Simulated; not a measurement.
# vanadium_Si in SiC (P6_3mc), charge −1

How does the lattice of SiC (P6_3mc) respond to vanadium_Si at charge −1, and which states lie at the filling edge? The model is a cell of 108 host atoms with 1 Si taken out and 1 V put in.

Method: plane-wave PAW DFT, r2SCAN; relaxation and single points of a defect supercell at fixed charge in a uniform background.

## Step 1: Set-up

The cell holds 108 atoms: 53 Si, 54 C and 1 V. Its edges and angles: a = 9.236 Å, b = 9.236 Å, c = 15.108 Å, α = 90.0°, β = 90.0°, γ = 120.0°. It derives from SiC (space group P6_3mc). Nearest the centre at fractional (0.667, 0.667, 0.500): V101 at 0.00 Å, C71 at 1.89 Å, C107 at 1.89 Å, C59 at 1.89 Å, C104 at 1.89 Å, Si77 at 3.08 Å, Si53 at 3.08 Å, Si5 at 3.08 Å. The cell carries charge −1.

Screening for the image-charge correction: ε∞ = (7.09, 7.09, 7.35), ε0 = (10.43, 10.43, 10.95), computed on the host (DFPT, PBEsol, on the r2SCAN cell), and a cell off the functional's own equilibrium shifts the ionic part.

The cell's shortest repeat is 9.2 Å.

## Step 2: Geometry, r2SCAN

Random displacements of about 0.05 Å break the site symmetry at the start, so that the relaxation can reach a distorted minimum if there is one. Forces are taken at one point at (¼, ¼, ¼). The cell holds 1 electron more than the neutral one, with a uniform background that keeps it neutral on the whole.

qm1.relax/input.yaml reads:

```yaml
crystal:
  lattice:
    - [9.23599493, 0.0, 0.0]
    - [-4.61799746, 7.99860624, 0.0]
    - [0.0, 0.0, 15.1078644]
  atoms:
    - { symbol: Si, position: [0.11111111, 0.22222222, 0.8329854] }
    - { symbol: Si, position: [0.22222222, 0.11111111, 0.3329854] }
[... 2 atom lines left out ...]
    - { symbol: Si, position: [0.0, 0.0, 0.49972248] }
[... 2 atom lines left out ...]
    - { symbol: C, position: [0.0, 0.0, 0.37436694] }
[... 2 atom lines left out ...]
    - { symbol: C, position: [0.22222222, 0.11111111, 0.54152848] }
[... 2 atom lines left out ...]
    - { symbol: Si, position: [0.22222222, 0.44444444, 0.3329854] }
    - { symbol: Si, position: [0.22222222, 0.44444444, 0.66650102] }
[... 7 atom lines left out ...]
    - { symbol: C, position: [0.22222222, 0.44444444, 0.54152848] }
[... 5 atom lines left out ...]
    - { symbol: Si, position: [0.0, 0.66666667, 0.49972248] }
[... 2 atom lines left out ...]
    - { symbol: C, position: [0.0, 0.66666667, 0.37436694] }
    - { symbol: C, position: [0.11111111, 0.88888889, 0.70799668] }
[... 1 atom line left out ...]
    - { symbol: C, position: [0.22222222, 0.77777778, 0.54152848] }
[... 5 atom lines left out ...]
    - { symbol: Si, position: [0.33333333, 0.0, 0.49972248] }
[... 3 atom lines left out ...]
    - { symbol: C, position: [0.44444444, 0.22222222, 0.70799668] }
[... 1 atom line left out ...]
    - { symbol: C, position: [0.55555556, 0.11111111, 0.54152848] }
[... 2 atom lines left out ...]
    - { symbol: Si, position: [0.55555556, 0.44444444, 0.3329854] }
    - { symbol: Si, position: [0.55555556, 0.44444444, 0.66650102] }
[... 1 atom line left out ...]
    - { symbol: Si, position: [0.33333333, 0.33333333, 0.49972248] }
[... 2 atom lines left out ...]
    - { symbol: C, position: [0.33333333, 0.33333333, 0.37436694] }
    - { symbol: C, position: [0.44444444, 0.55555556, 0.70799668] }
    - { symbol: C, position: [0.55555556, 0.44444444, 0.20799668] }
    - { symbol: C, position: [0.55555556, 0.44444444, 0.54152848] }
[... 2 atom lines left out ...]
    - { symbol: Si, position: [0.55555556, 0.77777778, 0.3329854] }
    - { symbol: Si, position: [0.55555556, 0.77777778, 0.66650102] }
[... 1 atom line left out ...]
    - { symbol: Si, position: [0.33333333, 0.66666667, 0.49972248] }
[... 2 atom lines left out ...]
    - { symbol: C, position: [0.33333333, 0.66666667, 0.37436694] }
    - { symbol: C, position: [0.44444444, 0.88888889, 0.70799668] }
    - { symbol: C, position: [0.55555556, 0.77777778, 0.20799668] }
    - { symbol: C, position: [0.55555556, 0.77777778, 0.54152848] }
[... 2 atom lines left out ...]
    - { symbol: Si, position: [0.88888889, 0.11111111, 0.3329854] }
    - { symbol: Si, position: [0.88888889, 0.11111111, 0.66650102] }
[... 1 atom line left out ...]
    - { symbol: Si, position: [0.66666667, 0.0, 0.49972248] }
[... 2 atom lines left out ...]
    - { symbol: C, position: [0.66666667, 0.0, 0.37436694] }
[... 2 atom lines left out ...]
    - { symbol: C, position: [0.88888889, 0.11111111, 0.54152848] }
[... 2 atom lines left out ...]
    - { symbol: Si, position: [0.88888889, 0.44444444, 0.3329854] }
    - { symbol: Si, position: [0.88888889, 0.44444444, 0.66650102] }
[... 1 atom line left out ...]
    - { symbol: Si, position: [0.66666667, 0.33333333, 0.49972248] }
[... 2 atom lines left out ...]
    - { symbol: C, position: [0.66666667, 0.33333333, 0.37436694] }
    - { symbol: C, position: [0.77777778, 0.55555556, 0.70799668] }
[... 1 atom line left out ...]
    - { symbol: C, position: [0.88888889, 0.44444444, 0.54152848] }
[... 2 atom lines left out ...]
    - { symbol: Si, position: [0.88888889, 0.77777778, 0.3329854] }
    - { symbol: Si, position: [0.88888889, 0.77777778, 0.66650102] }
[... 1 atom line left out ...]
    - { symbol: V, position: [0.66666667, 0.66666667, 0.49972248] }
[... 2 atom lines left out ...]
    - { symbol: C, position: [0.66666667, 0.66666667, 0.37436694] }
    - { symbol: C, position: [0.77777778, 0.88888889, 0.70799668] }
    - { symbol: C, position: [0.88888889, 0.77777778, 0.20799668] }
    - { symbol: C, position: [0.88888889, 0.77777778, 0.54152848] }
    - { symbol: C, position: [0.77777778, 0.88888889, 0.04152848] }
  host:
    repeats: [3, 3, 1]
    atoms:
      - { symbol: Si, position: [0.33333333, 0.66666667, 0.8329854] }
      - { symbol: Si, position: [0.66666667, 0.33333333, 0.3329854] }
      # ... 10 more atoms of the perfect host
total_charge: -1
basis:
  ecutwfc: 500
  xc_grid: 2
hamiltonian:
  xc: r2scan
  pseudopotentials: { kind: paw, paw: { folder: soft_1 } }
kpoints:
  mp_grid: { grid: [1, 1, 1], shift: [0.25, 0.25, 0.25] }
scf:
  occupations: { method: fixed }
  max_iter: 60
output:
  forces: true
  charged_corrections:
    epsilon: [7.09, 7.09, 7.35]
    static_epsilon: [10.43, 10.43, 10.95]
    defect_position: [0.666667, 0.666667, 0.499722]
relax:
  f_tol: 0.02
  max_steps: 80
  random_displacement: { amplitude: 0.05, seed: 4590 }
checkpoint:
  write: "../qm1.relax.run"
  compress: false
  write_wavefunctions: true
  write_every: 100000
```

Command:

```sh
dft run input.yaml --threads 4 --pin off --max-ram 15073MiB --backend cpu --events-out ev --progress --plain --runs-dir out
```

Numbers of over 12 decimals in the logs are rounded to 6 here.

The program printed:

```text
[... repeated set-up lines and file paths are left out, and long positions are rounded to six places ...]
Engine: dft, aarch64-unknown-linux-gnu
Pseudopotentials: kind: paw
Pseudopotential: Si, paw, valence charge 4, recommended cutoff 500 eV (meta_gga), soft_1/Si.paw
Pseudopotential: C, paw, valence charge 4, recommended cutoff 500 eV (meta_gga), soft_1/C.paw
Pseudopotential: V, paw, valence charge 13, recommended cutoff 500 eV (meta_gga), soft_1/V.paw
Functional definition: r2SCAN
  parameter k0 = 0.174
  parameter k1 = 0.065
  parameter a1 = 4.9479
  exchange = r2scan_x(k0 = k0, k1 = k1, a1 = a1)
  correlation = r2scan_c
Crystal: 108 atoms, lattice volume = 1116.095 Å³
Basis set: ecut = 500 eV, 28399 PW (Γ), exchange–correlation on 144×144×240 points (8 copies of the dense FFT grid, shifted against one another)
Bands: 329, of which v1, the nominal top of the filled ones, is band 221 counted from 1 (220 counted from 0)
Symmetry: 1 space group operations
k-points: 1
Non-local potential: Si, projectors of the file, l = 0: 2, l = 1: 2, l = 2: 1
Non-local potential: C, projectors of the file, l = 0: 2, l = 1: 2, l = 2: 1
Non-local potential: V, projectors of the file, l = 0: 3, l = 1: 2, l = 2: 3, l = 3: 1
PAW form: soft (Blöchl's): semilocal exchange-correlation on the pseudo side does not see the compensation charge
PAW frozen core: Si, regenerated for the run's functional (the file was generated under x = pbe(κ = 0.804, μ = 0.219515), c = pbe(β = 0.066725))
PAW frozen core: C, regenerated for the run's functional (the file was generated under x = pbe(κ = 0.804, μ = 0.219515), c = pbe(β = 0.066725))
PAW frozen core: V, regenerated for the run's functional (the file was generated under x = pbe(κ = 0.804, μ = 0.219515), c = pbe(β = 0.066725))
PAW one-centre angular grid: Si, 302 points (default); XC on 160 Gauss nodes
PAW one-centre angular grid: C, 302 points (default); XC on 219 of its mesh's 2255 points in the sphere
PAW one-centre angular grid: V, 590 points (default); XC on 160 Gauss nodes
Initial density: superposition of atomic densities (chi_scale 0.1, normalization cell, long waves kept (reshape's long-wave potential 0.28 eV rms))
Initial wavefunctions: pseudopotential atomic-orbital guess
Functional: x = r2scan, c = r2scan; τ floored in thin density (d = 2e-4 eV/Å³)
SCF iter   1: F=—  HF=-50455.961536 eV  |F-HF|=—  |Δ(HF+E_count)|=         —  Δρ=1.33e-1  dr2=2.57e2  dr2_τ=2.76e1  ethr=3.10e-3  ⟨swp⟩=5.0  Hψ=1119  notcnv=0  defer=105
preconditioner: auto → Resta (q_TF=auto, 2.338 Å⁻¹)  ε∞=4.0  [insulator: Δε(μ)=0.137 eV  Ē_g=13.431 eV  n_scr=244 (ndim 8)  ℏωp=23.2 eV  f_vac=0.000  ε∞_Penn≈4.0]
SCF iter   2: F=—  HF=-50396.475774 eV  |F-HF|=—  |Δ(HF+E_count)|=    5.95e1  Δρ=6.11e-2  dr2=4.83e1  dr2_τ=3.35e0  ethr=3.10e-3  ⟨swp⟩=4.0  Hψ=690  notcnv=0  defer=105
SCF iter   3: F=—  HF=-50408.456241 eV  |F-HF|=—  |Δ(HF+E_count)|=    1.20e1  Δρ=1.07e-1  dr2=2.24e2  dr2_τ=6.22e0  ethr=3.10e-3  ⟨swp⟩=4.0  Hψ=566  notcnv=0  defer=104  recentre
SCF iter   4: F=—  HF=-50396.389082 eV  |F-HF|=—  |Δ(HF+E_count)|=    1.21e1  Δρ=3.36e-2  dr2=1.77e1  dr2_τ=4.67e-1  ethr=3.10e-3  ⟨swp⟩=4.0  Hψ=568  notcnv=0  defer=105
SCF iter   5: F=—  HF=-50396.559816 eV  |F-HF|=—  |Δ(HF+E_count)|=   1.71e-1  Δρ=2.23e-2  dr2=9.54e0  dr2_τ=1.66e-1  ethr=3.10e-3  ⟨swp⟩=4.0  Hψ=578  notcnv=0  defer=104
SCF iter   6: F=—  HF=-50396.217980 eV  |F-HF|=—  |Δ(HF+E_count)|=   3.42e-1  Δρ=2.63e-2  dr2=6.18e0  dr2_τ=2.72e-1  ethr=2.16e-3  ⟨swp⟩=2.0  Hψ=340  notcnv=0  defer=105
SCF iter   7: F=—  HF=-50395.863131 eV  |F-HF|=—  |Δ(HF+E_count)|=   3.55e-1  Δρ=1.20e-2  dr2=2.46e0  dr2_τ=6.36e-2  ethr=1.40e-3  ⟨swp⟩=2.0  Hψ=233  notcnv=0  defer=105
SCF iter   8: F=—  HF=-50395.846992 eV  |F-HF|=—  |Δ(HF+E_count)|=   1.61e-2  Δρ=1.50e-2  dr2=4.93e0  dr2_τ=8.95e-2  ethr=5.57e-4  ⟨swp⟩=3.0  Hψ=341  notcnv=0  defer=106
SCF iter   9: F=—  HF=-50395.743864 eV  |F-HF|=—  |Δ(HF+E_count)|=   1.03e-1  Δρ=3.46e-3  dr2=1.13e-1  dr2_τ=4.41e-3  ethr=5.57e-4  ⟨swp⟩=2.0  Hψ=233  notcnv=0  defer=106
SCF iter  10: F=—  HF=-50395.764729 eV  |F-HF|=—  |Δ(HF+E_count)|=   2.09e-2  Δρ=9.04e-3  dr2=4.59e-1  dr2_τ=3.08e-2  ethr=2.56e-5  ⟨swp⟩=3.0  Hψ=455  notcnv=0  defer=106
SCF iter  11: F=—  HF=-50395.749244 eV  |F-HF|=—  |Δ(HF+E_count)|=   1.55e-2  Δρ=1.54e-3  dr2=5.12e-2  dr2_τ=3.01e-3  ethr=2.56e-5  ⟨swp⟩=3.0  Hψ=454  notcnv=0  defer=106
SCF iter  12: F=—  HF=-50395.746599 eV  |F-HF|=—  |Δ(HF+E_count)|=   2.65e-3  Δρ=1.15e-3  dr2=1.98e-2  dr2_τ=3.57e-4  ethr=1.16e-5  ⟨swp⟩=2.0  Hψ=233  notcnv=0  defer=106
SCF iter  13: F=—  HF=-50395.745946 eV  |F-HF|=—  |Δ(HF+E_count)|=   6.53e-4  Δρ=9.98e-4  dr2=9.37e-3  dr2_τ=2.62e-4  ethr=4.49e-6  ⟨swp⟩=2.0  Hψ=231  notcnv=0  defer=106
SCF iter  14: F=—  HF=-50395.744954 eV  |F-HF|=—  |Δ(HF+E_count)|=   9.92e-4  Δρ=1.02e-3  dr2=7.16e-3  dr2_τ=3.12e-4  ethr=2.12e-6  ⟨swp⟩=1.0  Hψ=329  notcnv=0  defer=104
SCF iter  15: F=—  HF=-50395.745696 eV  |F-HF|=—  |Δ(HF+E_count)|=   7.41e-4  Δρ=2.37e-3  dr2=6.75e-2  dr2_τ=1.92e-3  ethr=1.62e-6  ⟨swp⟩=2.0  Hψ=453  notcnv=0  defer=106  recentre
SCF iter  16: F=—  HF=-50395.744721 eV  |F-HF|=—  |Δ(HF+E_count)|=   9.75e-4  Δρ=2.28e-4  dr2=9.83e-4  dr2_τ=2.05e-5  ethr=1.62e-6  ⟨swp⟩=2.0  Hψ=453  notcnv=0  defer=106
SCF iter  17: F=—  HF=-50395.744712 eV  |F-HF|=—  |Δ(HF+E_count)|=   9.11e-6  Δρ=7.59e-5  dr2=5.97e-5  dr2_τ=1.31e-6  ethr=2.22e-7  ⟨swp⟩=2.0  Hψ=231  notcnv=0  defer=106
SCF iter  18: F=-50395.744709 eV  HF=-50395.744713 eV  |F-HF|=3.69e-6  |Δ(HF+E_count)|=   1.02e-6  Δρ=3.73e-5  dr2=7.52e-6  dr2_τ=4.66e-7  ethr=2.26e-9  ⟨swp⟩=3.0  Hψ=910  notcnv=0
SCF 1 converged in 18 iterations: F = -50395.744709 eV  dr2 = 7.52e-6
  greatest PAW one-centre occupation: 1.000 electrons in one spin orbital (limit 2), on the V atom at site 100 (counted from 0), in its partial waves of l = 1
relax step   1: F+E_penalty+E_count = -50395.74470904 eV  Δ(F+E_penalty+E_count) = +0.000e0 eV  max|allowed force component| = 2.094e0 eV/Å  Δτ_max = 0.0000 Å  (18 SCF iters, dr2 threshold 1.00e-5 eV, accepted)
[... the SCF cycles and remarks between the steps are left out from here to the last step ...]
relax step   2: F+E_penalty+E_count = -50398.54473745 eV  Δ(F+E_penalty+E_count) = -2.800e0 eV  max|allowed force component| = 1.249e0 eV/Å  Δτ_max = 0.0824 Å  (15 SCF iters, dr2 threshold 1.00e-4 eV, accepted)
relax step   3: F+E_penalty+E_count = -50399.45759074 eV  Δ(F+E_penalty+E_count) = -9.129e-1 eV  max|allowed force component| = 2.055e-1 eV/Å  Δτ_max = 0.0508 Å  (16 SCF iters, dr2 threshold 9.75e-5 eV, accepted)
relax step   4: F+E_penalty+E_count = -50399.41608511 eV  Δ(F+E_penalty+E_count) = +4.151e-2 eV  max|allowed force component| = 5.987e-1 eV/Å  Δτ_max = 0.0600 Å  (20 SCF iters, dr2 threshold 2.64e-6 eV, rejected (line search))
relax step   5: F+E_penalty+E_count = -50399.46819786 eV  Δ(F+E_penalty+E_count) = -1.061e-2 eV  max|allowed force component| = 3.771e-2 eV/Å  Δτ_max = 0.0174 Å  (22 SCF iters, accepted)
relax step   6: F+E_penalty+E_count = -50399.46833625 eV  Δ(F+E_penalty+E_count) = -1.384e-4 eV  max|allowed force component| = 3.033e-2 eV/Å  Δτ_max = 0.0017 Å  (11 SCF iters, accepted)
SCF iter   1: F=—  HF=-50399.468627 eV  |F-HF|=—  |Δ(HF+E_count)|=         —  Δρ=2.12e-4  dr2=2.42e-4  dr2_τ=3.84e-4  ethr=2.80e-7  ⟨swp⟩=4.0  Hψ=627  notcnv=0  defer=106
SCF iter   2: F=—  HF=-50399.468911 eV  |F-HF|=—  |Δ(HF+E_count)|=   2.85e-4  Δρ=3.82e-4  dr2=1.46e-3  dr2_τ=7.07e-5  ethr=5.48e-8  ⟨swp⟩=2.0  Hψ=559  notcnv=0  defer=100  recentre
SCF iter   3: F=—  HF=-50399.468909 eV  |F-HF|=—  |Δ(HF+E_count)|=   2.45e-6  Δρ=3.75e-4  dr2=1.65e-3  dr2_τ=5.36e-5  ethr=5.48e-8  ⟨swp⟩=3.0  Hψ=453  notcnv=0  defer=100
SCF iter   4: F=—  HF=-50399.468888 eV  |F-HF|=—  |Δ(HF+E_count)|=   2.10e-5  Δρ=1.25e-4  dr2=1.34e-4  dr2_τ=1.07e-5  ethr=5.48e-8  ⟨swp⟩=2.0  Hψ=450  notcnv=0  defer=99
SCF iter   5: F=—  HF=-50399.468866 eV  |F-HF|=—  |Δ(HF+E_count)|=   2.23e-5  Δρ=1.24e-4  dr2=1.06e-4  dr2_τ=4.28e-6  ethr=3.04e-8  ⟨swp⟩=2.0  Hψ=451  notcnv=0  defer=99
SCF iter   6: F=—  HF=-50399.468891 eV  |F-HF|=—  |Δ(HF+E_count)|=   2.59e-5  Δρ=1.02e-4  dr2=4.92e-5  dr2_τ=3.70e-6  ethr=2.39e-8  ⟨swp⟩=2.0  Hψ=231  notcnv=0  defer=99
SCF iter   7: F=—  HF=-50399.468411 eV  |F-HF|=—  |Δ(HF+E_count)|=   4.81e-4  Δρ=6.63e-5  dr2=3.63e-5  dr2_τ=9.81e-7  ethr=1.11e-8  ⟨swp⟩=2.0  Hψ=231  notcnv=0  defer=99
SCF iter   8: F=—  HF=-50399.468410 eV  |F-HF|=—  |Δ(HF+E_count)|=   4.15e-7  Δρ=1.34e-5  dr2=1.24e-6  dr2_τ=1.39e-7  ethr=8.22e-9  ⟨swp⟩=2.0  Hψ=231  notcnv=0  defer=99
SCF iter   9: F=—  HF=-50399.468410 eV  |F-HF|=—  |Δ(HF+E_count)|=   7.35e-8  Δρ=1.69e-5  dr2=1.69e-6  dr2_τ=1.04e-7  ethr=2.81e-10  ⟨swp⟩=2.0  Hψ=451  notcnv=0  defer=99
SCF iter  10: F=—  HF=-50399.468410 eV  |F-HF|=—  |Δ(HF+E_count)|=   6.66e-9  Δρ=1.22e-5  dr2=7.22e-7  dr2_τ=3.35e-8  ethr=2.81e-10  ⟨swp⟩=2.0  Hψ=231  notcnv=0  defer=99
SCF iter  11: F=-50399.468410 eV  HF=-50399.468410 eV  |F-HF|=3.71e-10  |Δ(HF+E_count)|=   2.00e-8  Δρ=3.95e-7  dr2=1.09e-9  dr2_τ=6.78e-10  ethr=2.26e-11  ⟨swp⟩=3.0  Hψ=790  notcnv=0
SCF 7 converged in 11 iterations: F = -50399.468410 eV  dr2 = 1.09e-9
relax step   7: F+E_penalty+E_count = -50399.46841017 eV  Δ(F+E_penalty+E_count) = -7.392e-5 eV  max|allowed force component| = 1.099e-2 eV/Å  Δτ_max = 0.0027 Å  (11 SCF iters, accepted)
NSCF: frozen V_eff on 1 k-points
the band table was solved once a step of the walk had ended and its energy, with any forces and stress, was formed, with the checks that follow a solve (1732 applications of the Hamiltonian). They found nothing against the state; [...]
iter 1 solved again at ethr=1.00e-12 eV; its pass at ethr=3.10e-3 eV (dr2=1.24e-9 eV) is discarded
SCF iter   1: F=—  HF=-50399.468410 eV  |F-HF|=—  |Δ(HF+E_count)|=         —  Δρ=3.96e-7  dr2=1.11e-9  dr2_τ=6.80e-10  ethr=1.00e-12  ⟨swp⟩=2.0  Hψ=1128  notcnv=0
SCF iter   2: F=-50399.468410 eV  HF=-50399.468410 eV  |F-HF|=2.20e-8  |Δ(HF+E_count)|=  9.97e-10  Δρ=1.45e-6  dr2=2.62e-8  dr2_τ=8.56e-10  ethr=1.00e-12  ⟨swp⟩=3.0  Hψ=560  notcnv=0
SCF 8 converged in 2 iterations: F = -50399.468410 eV  dr2 = 2.62e-8
NSCF: frozen V_eff on 1 k-points
the band table was solved once a step of the walk had ended and its energy, with any forces and stress, was formed, with the checks that follow a solve (1060 applications of the Hamiltonian). They found nothing against the state; [...]
SCF converged after 2 iterations
Free energy (F): -50399.468410 eV
Harris-Foulkes:  -50399.468410 eV  (|F-HF|=2.20e-8)
Internal energy: -50399.468410 eV  (E = F + TS)
E sigma→0 (E₀):  -50399.468410 eV
Fermi energy:    11.960851 eV
--- Per-component energies (eV) ---
  E_band       = 1150.846268
  E_kinetic    = 7485.024720
  E_local      = -7078.265411  (includes V_loc(G=0)·N_el)
  E_nonlocal   = 2445.975301
  E_hartree    = 2603.372362
  E_xc         = -5546.828467
  E_vxc        = -6487.862444  (∫ρ·V_xc dr)
  E_paw        = -34092.665178  (= ΣΔE_a)
  E_vpaw       = -726.515904  (= ΣTr[D̂ρ^β])
  E_aug_tail   = 0.001364  (compensation charges beyond the density's cutoff)
  E_vtau       = 305.735557  (kinetic-family band-sum trace: ∫τ·v_τ [+ j·A + Jᵃ·Aᵃ] dr)
  E_ewald      = -16210.428577
  E_core_change = -5.654524  (= ΣΔE_core)
  E_smearing   = -0.000000  (= −TS)
  E_closure    = 0.000000  (closes the sum)
  E_deformation_potential = -18.188914  (in the stress; not in F)
  Σ components = -50399.468410   (vs F -50399.468410, Δ=0.00e0)
--- Forces (eV/Å), atoms counted from 1 ---
  atom   1  Si    -0.00118849     0.00041002    -0.00082885
  atom   2  Si    -0.00177182    -0.00171338     0.00005716
  [... 2 atoms left out ...]
  atom   5  Si    -0.00022923    -0.00334509    -0.00153636
  [... 47 atoms left out ...]
  atom  53  Si    -0.00551619    -0.00193611    -0.00351174
  [... 5 atoms left out ...]
  atom  59  C      0.00380673     0.00248786    -0.00013145
  [... 5 atoms left out ...]
  atom  65  Si    -0.00122648    -0.00342113    -0.00098089
  [... 5 atoms left out ...]
  atom  71  C      0.00384646     0.00509199     0.00045500
  [... 5 atoms left out ...]
  atom  77  Si     0.00143889    -0.00107260     0.00293882
  [... 11 atoms left out ...]
  atom  89  Si     0.00305995    -0.00198590     0.00083081
  [... 11 atoms left out ...]
  atom 101  V     -0.00893399    -0.01097205    -0.00499660
  [... 2 atoms left out ...]
  atom 104  C      0.00235205     0.00266927     0.00388228
  [... 2 atoms left out ...]
  atom 107  C      0.00055608     0.00050171     0.00031332
  [... 1 atom left out ...]
  max |Σ_I F_I| component: 9.23e-2 eV/Å
--- Charged-cell corrections in eV (Makov–Payne, q = -1.000 e, ε = [10.430, 10.430, 10.950]) ---
  F (periodic)     = -50399.468410  (uncorrected; the corrections below are reported, never added to it)
  E_corr1          = +0.166523  (monopole, q²α_M/2ε̄L, of the cell on which ε is isotropic)
  F Makov-Payne    = -50399.301887  (F + E_corr1; no measured alignment; for a localised charge, not one spread in a band: unchecked)
  no potential alignment in this run, which stands beside a crystal: run the host's input off dft write-host-input, and read the two finished runs by dft place-levels (neither reads a slab, a wire or a sheet, whose cell leaves a vacuum)
--- Band table (eV) ---
  k-point 0: bands = ["-55.5700", "-28.6743", "-28.3160", "-28.1026", [... 321 left out ...] "18.1189", "18.1455", "18.1742", "18.1918"]
--- Relaxed structure (7 steps of the walk, 6 accepted, 0 SCFs on fresh bases) ---
  F+E_penalty+E_count = -50399.46841017 eV   max|allowed force component| = 1.099e-2 eV/Å
  atoms:
    - { symbol: Si, position: [0.112903, 0.222135, 0.833088] }
    - { symbol: Si, position: [0.221425, 0.111506, 0.333653] }
    [... 2 atoms left out ...]
    - { symbol: Si, position: [0.000366, -0.000852, 0.500848] }
    [... 47 atoms left out ...]
    - { symbol: Si, position: [0.334353, 0.333622, 0.500799] }
    [... 5 atoms left out ...]
    - { symbol: C, position: [0.553255, 0.436754, 0.544789] }
    [... 5 atoms left out ...]
    - { symbol: Si, position: [0.333271, 0.668115, 0.500717] }
    [... 5 atoms left out ...]
    - { symbol: C, position: [0.551636, 0.783670, 0.543169] }
    [... 5 atoms left out ...]
    - { symbol: Si, position: [0.666131, 0.001373, 0.500630] }
    [... 11 atoms left out ...]
    - { symbol: Si, position: [0.666784, 0.334477, 0.499935] }
    [... 11 atoms left out ...]
    - { symbol: V, position: [0.665486, 0.666929, 0.497907] }
    [... 2 atoms left out ...]
    - { symbol: C, position: [0.664627, 0.667412, 0.366976] }
    [... 2 atoms left out ...]
    - { symbol: C, position: [0.897409, 0.781034, 0.544975] }
    [... 1 atom left out ...]
```

The job ended after 6.6 min (4 threads of Arm Neoverse V1, shared host; peak memory 3.1 GiB).

(Continued in part 2 of 2.)

[Logs are printed without paths, hosts, clocks, repeated set-up lines and the standing remarks that a program may print on its own settings, such as how far it seeks lower states.]

[Hosts, paths, dates, database ids (printed as entryN), source tags and the programs' standing remarks are cut or masked in the printed files.]

[A defect's name tells the site on which it was built; relaxed atoms can leave that site.]

[For some hosts the program warned that the k-mesh of the response run may be too coarse for force constants and the static dielectric constant; such warnings are not shown here.]
